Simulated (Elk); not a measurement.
# Which kernel shows the exciton? All-electron spectra of CaSe (Fm-3m), part 2 of 2

Wanted: ε₂ and ε(0) of CaSe (Fm-3m) at five levels, with cost.

Elk 11.2.3 (patched build); PBE with a scissors shift, linear response and BSE, all-electron APW+lo. Known limits of the many-body steps: not at the basis limit; coarse k mesh; bindings not settled in the k mesh.

So far. Step 8 (Adiabatic LDA kernel): ε(0) = 5.29, tallest peak 7.96 at 5.17 eV. Step 10 (BSE): ε(0) = 4.89, tallest peak 10.1 at 3.76 eV; lowest state 3.271 eV.

The database entry behind the starting cell differs from later determinations by our own check (0.1 to 0.3 % short, probably kX units), so it need not match the best structure at ambient conditions.

### Step 11. BSE, triplet (no exchange term)

Level of this step: Bethe-Salpeter equation on PBE with a scissors shift, all-electron APW+lo (Elk).

Contents of elk.in:

```
tasks
  185
  186
  187

xctype
  20

rgkmax
  8.5

gmaxvr
  18.0

lmaxapw
  10

lmaxo
  8

nxlo
  2

lorbcnd
  .true.

autolinengy
  .true.

tshift
  .false.

ngridk
  4 4 4

vkloff
  0.05 0.15 0.25

nempty
  10

swidth
  0.00551

scissor
  0.02868

gmaxrf
  2.5

wplot
  254 100 0
  0.0 0.4682

optcomp
  1 1
  2 2
  3 3

nvbse
  3

ncbse
  3

hxbse
  .false.

sppath
  './'

avec
  -0.0000000000 5.5860304244 5.5860304244
  5.5860304244 -0.0000000000 5.5860304244
  5.5860304244 5.5860304244 -0.0000000000

atoms
  2
  'Ca.in'
  1
  0.0000000000 0.0000000000 0.0000000000
  'Se.in'
  1
  0.5000000000 0.5000000000 0.5000000000
```

Run with:

```sh
$ OMP_NUM_THREADS=4 elk > log
```

Numbers of over 12 decimals in the logs are rounded to 6 here.

Log:

```text
┌─────────────────────────────────┐
│ Elk code version 11.2.3 started │
└─────────────────────────────────┘

Info(readinput): the functional depends on the density's gradient
 muffin-tin radial points multiplied by    2.00000
 (not where nrmtscf is given)

┌────────────────────┐
│ Current task : 185 │
└────────────────────┘

Info(writehmlbse): setting up BSE Hamiltonian matrix
Info(hmldbse): 1 of 64 k-points
Info(hmldbse): 2 of 64 k-points
[... further progress lines ...]

Info(writehmlbse): BSE Hamiltonian matrix written to HMLBSE.OUT

┌────────────────────┐
│ Current task : 186 │
└────────────────────┘
Info(writeevbse): diagonalising the BSE Hamiltonian matrix

Info(writeevbse):
 BSE eigenvectors and eigenvalues written to EVBSE.OUT
 BSE eigenvalues written to EIGVAL_BSE.OUT

┌────────────────────┐
│ Current task : 187 │
└────────────────────┘

Info(dielectric_bse):
 dielectric tensor written to EPSILON_BSE_ij.OUT
 for components
  i = 1, j = 1
  i = 2, j = 2
  i = 3, j = 3

┌──────────────────┐
│ Elk code stopped │
└──────────────────┘
```

Elapsed: 36 s, on 4 threads of Arm Neoverse V1, shared host; peak memory 0.15 GiB; 2.4 min of CPU time.

The lowest triplet lies at 3.232 eV; without spin-orbit coupling triplets are dark, so no spectrum is read.

### Step 12. BSE, no direct term

elk.in, as its differences from that of step 11:

```diff
@@ -65,3 +65,3 @@
 
-hxbse
+hdbse
   .false.
```

Run with:

```sh
$ OMP_NUM_THREADS=4 elk > log
```

Log:

```text
┌─────────────────────────────────┐
│ Elk code version 11.2.3 started │
└─────────────────────────────────┘

Info(readinput): the functional depends on the density's gradient
 muffin-tin radial points multiplied by    2.00000
 (not where nrmtscf is given)

┌────────────────────┐
│ Current task : 185 │
└────────────────────┘

Info(writehmlbse): setting up BSE Hamiltonian matrix
Info(hmlxbse): 1 of 64 k-points
Info(hmlxbse): 4 of 64 k-points
[... further progress lines ...]

Info(writehmlbse): BSE Hamiltonian matrix written to HMLBSE.OUT

┌────────────────────┐
│ Current task : 186 │
└────────────────────┘
Info(writeevbse): diagonalising the BSE Hamiltonian matrix

Info(writeevbse):
 BSE eigenvectors and eigenvalues written to EVBSE.OUT
 BSE eigenvalues written to EIGVAL_BSE.OUT

┌────────────────────┐
│ Current task : 187 │
└────────────────────┘

Info(dielectric_bse):
 dielectric tensor written to EPSILON_BSE_ij.OUT
 for components
  i = 1, j = 1
  i = 2, j = 2
  i = 3, j = 3

┌──────────────────┐
│ Elk code stopped │
└──────────────────┘
```

It took 12 s on 4 threads; peak memory 0.16 GiB; 60 s of CPU time.

ε(0) = 4.12, tallest peak 7.38 at 6.22 eV; lowest state 3.788 eV.

### Step 13. BSE, fewer transitions

elk.in, as its differences from that of step 12:

```diff
@@ -60,9 +60,6 @@
 nvbse
-  3
+  2
 
 ncbse
-  3
-
-hdbse
-  .false.
+  2
```

Run with:

```sh
$ OMP_NUM_THREADS=4 elk > log
```

Log:

```text
┌─────────────────────────────────┐
│ Elk code version 11.2.3 started │
└─────────────────────────────────┘

Info(readinput): the functional depends on the density's gradient
 muffin-tin radial points multiplied by    2.00000
 (not where nrmtscf is given)

┌────────────────────┐
│ Current task : 185 │
└────────────────────┘

Info(writehmlbse): setting up BSE Hamiltonian matrix
Info(hmlxbse): 1 of 64 k-points
Info(hmlxbse): 3 of 64 k-points
[... further progress lines ...]

Info(writehmlbse): BSE Hamiltonian matrix written to HMLBSE.OUT

┌────────────────────┐
│ Current task : 186 │
└────────────────────┘
Info(writeevbse): diagonalising the BSE Hamiltonian matrix

Info(writeevbse):
 BSE eigenvectors and eigenvalues written to EVBSE.OUT
 BSE eigenvalues written to EIGVAL_BSE.OUT

┌────────────────────┐
│ Current task : 187 │
└────────────────────┘

Info(dielectric_bse):
 dielectric tensor written to EPSILON_BSE_ij.OUT
 for components
  i = 1, j = 1
  i = 2, j = 2
  i = 3, j = 3

┌──────────────────┐
│ Elk code stopped │
└──────────────────┘
```

Elapsed: 33 s, on 4 threads; peak memory 0.15 GiB; 2.4 min of CPU time.

ε(0) = 4.10, tallest peak 9.04 at 3.76 eV; lowest state 3.276 eV.

### Step 14. BSE, beyond Tamm-Dancoff

elk.in, as its differences from that of step 13:

```diff
@@ -60,6 +60,9 @@
 nvbse
-  2
+  3
 
 ncbse
-  2
+  3
+
+bsefull
+  .true.
```

Run with:

```sh
$ OMP_NUM_THREADS=4 elk > log
```

Log:

```text
┌─────────────────────────────────┐
│ Elk code version 11.2.3 started │
└─────────────────────────────────┘

Info(readinput): the functional depends on the density's gradient
 muffin-tin radial points multiplied by    2.00000
 (not where nrmtscf is given)

┌────────────────────┐
│ Current task : 185 │
└────────────────────┘

Info(writehmlbse): setting up BSE Hamiltonian matrix
Info(hmlxbse): 1 of 64 k-points
Info(hmlxbse): 2 of 64 k-points
[... further progress lines ...]

Info(writehmlbse): BSE Hamiltonian matrix written to HMLBSE.OUT

┌────────────────────┐
│ Current task : 186 │
└────────────────────┘
Info(writeevbse): diagonalising the BSE Hamiltonian matrix

Info(writeevbse):
 BSE eigenvectors and eigenvalues written to EVBSE.OUT
 BSE eigenvalues written to EIGVAL_BSE.OUT

┌────────────────────┐
│ Current task : 187 │
└────────────────────┘

Info(dielectric_bse):
 dielectric tensor written to EPSILON_BSE_ij.OUT
 for components
  i = 1, j = 1
  i = 2, j = 2
  i = 3, j = 3

┌──────────────────┐
│ Elk code stopped │
└──────────────────┘
```

The job ended after 77 s (4 threads; peak memory 0.19 GiB; 5 min of CPU time).

ε(0) = 4.90, tallest peak 10.1 at 3.76 eV; lowest state 3.270 eV.

### Step 15. BSE, another G cutoff than the screening file's

elk.in, as its differences from that of step 14:

```diff
@@ -48,3 +48,3 @@
 gmaxrf
-  2.5
+  3.5
 
@@ -64,5 +64,2 @@
   3
-
-bsefull
-  .true.
```

Run with:

```sh
$ OMP_NUM_THREADS=4 elk > log
```

Log:

```text
┌─────────────────────────────────┐
│ Elk code version 11.2.3 started │
└─────────────────────────────────┘

Info(readinput): the functional depends on the density's gradient
 muffin-tin radial points multiplied by    2.00000
 (not where nrmtscf is given)

┌────────────────────┐
│ Current task : 185 │
└────────────────────┘

Info(writehmlbse): setting up BSE Hamiltonian matrix
Info(hmlxbse): 1 of 64 k-points
Info(hmlxbse): 2 of 64 k-points
[... further progress lines ...]

Error(getcfgq): the file is not of this copy's label : EPSINV.OUT
 make it anew with this program
```

Wall time 12 s (4 threads); peak memory 0.16 GiB.

The run stopped with an error after 12 s.

The program's words: Error(getcfgq): the file is not of this copy's label : EPSINV.OUT make it anew with this program

The fault put into this input: another G cutoff than the screening file's.

### Step 16. The spectra together

All on the shifted 4×4×4 mesh, broadened by 0.15 eV. Times are wall times on 4 threads of Arm Neoverse V1, shared host, good to a factor of about two. BSE times leave out the screening step.

```
                          level  ε(0)  tallest peak (eV)  height  lowest state (eV)  binding (eV)   time
          independent particles  5.77               5.17    9.37                  -             -  1.7 s
          RPA with local fields  5.12               5.17    7.60                  -             -  5.1 s
               bootstrap kernel  5.74               5.12    10.3                  -             -  5.1 s
           adiabatic LDA kernel  5.29               5.17    7.96                  -             -    7 s
                            BSE  4.89               3.76    10.1              3.271         0.509   46 s
BSE, triplet (no exchange term)     -                  -       -              3.232         0.548   36 s
            BSE, no direct term  4.12               6.22    7.38              3.788        -0.008   12 s
         BSE, fewer transitions  4.10               3.76    9.04              3.276         0.504   33 s
       BSE, beyond Tamm-Dancoff  4.90               3.76    10.1              3.270         0.510   77 s
```

### Step 17. Outcome

- PBE gap: 2.02 eV
- TB09 gap: 2.89 eV (loop not fully converged; the shift rests on it)
- lowest exciton, BSE: 3.27 eV (not settled in the k mesh)
- kernel nearest to BSE: bootstrap kernel

In words: Judged by the weight under ε₂ up to 1 eV above the direct gap, bootstrap kernel comes nearest to BSE (63 % of it); the others hold 51 % (independent particles), 43 % (adiabatic LDA kernel) and 41 % (RPA with local fields). BSE puts the lowest exciton at 3.27 eV, 0.51 eV under the least direct gap on this mesh; one mesh cell's Coulomb term is 0.54 eV, so the binding is not shown settled. Local fields lower ε(0) from 5.77 to 5.12. BSE gives 4.89 from its narrow window of bands, against 4.12 without the direct term. No kernel puts its tallest peak under the direct gap; smaller peaks under it are not judged by this test. The variant «triplet (no exchange term)» moves the lowest state by −0.039 eV. The variant «no direct term» moves the lowest state by +0.517 eV. The variant «fewer transitions» moves the lowest state by +0.005 eV. The variant «beyond Tamm-Dancoff» moves the lowest state by under 1 meV. The mesh is coarse, so peak shapes are jagged and only trends between levels carry over. The shifted mesh breaks the symmetry, so axes that should agree can differ.

[Paths, hosts, dates, memory and timing lines, banners, echoed tables and standing remarks are left out of the program output.]

[Logs are printed without paths, hosts, clocks, repeated set-up lines and the standing remarks that a program may print on its own settings, such as how far it seeks lower states.]

[Runs of the session that timed out or met a known fault of the program may be left out.]

[Hosts, paths, dates, database ids (printed as entryN), source tags and the programs' standing remarks are cut or masked in the printed files.]
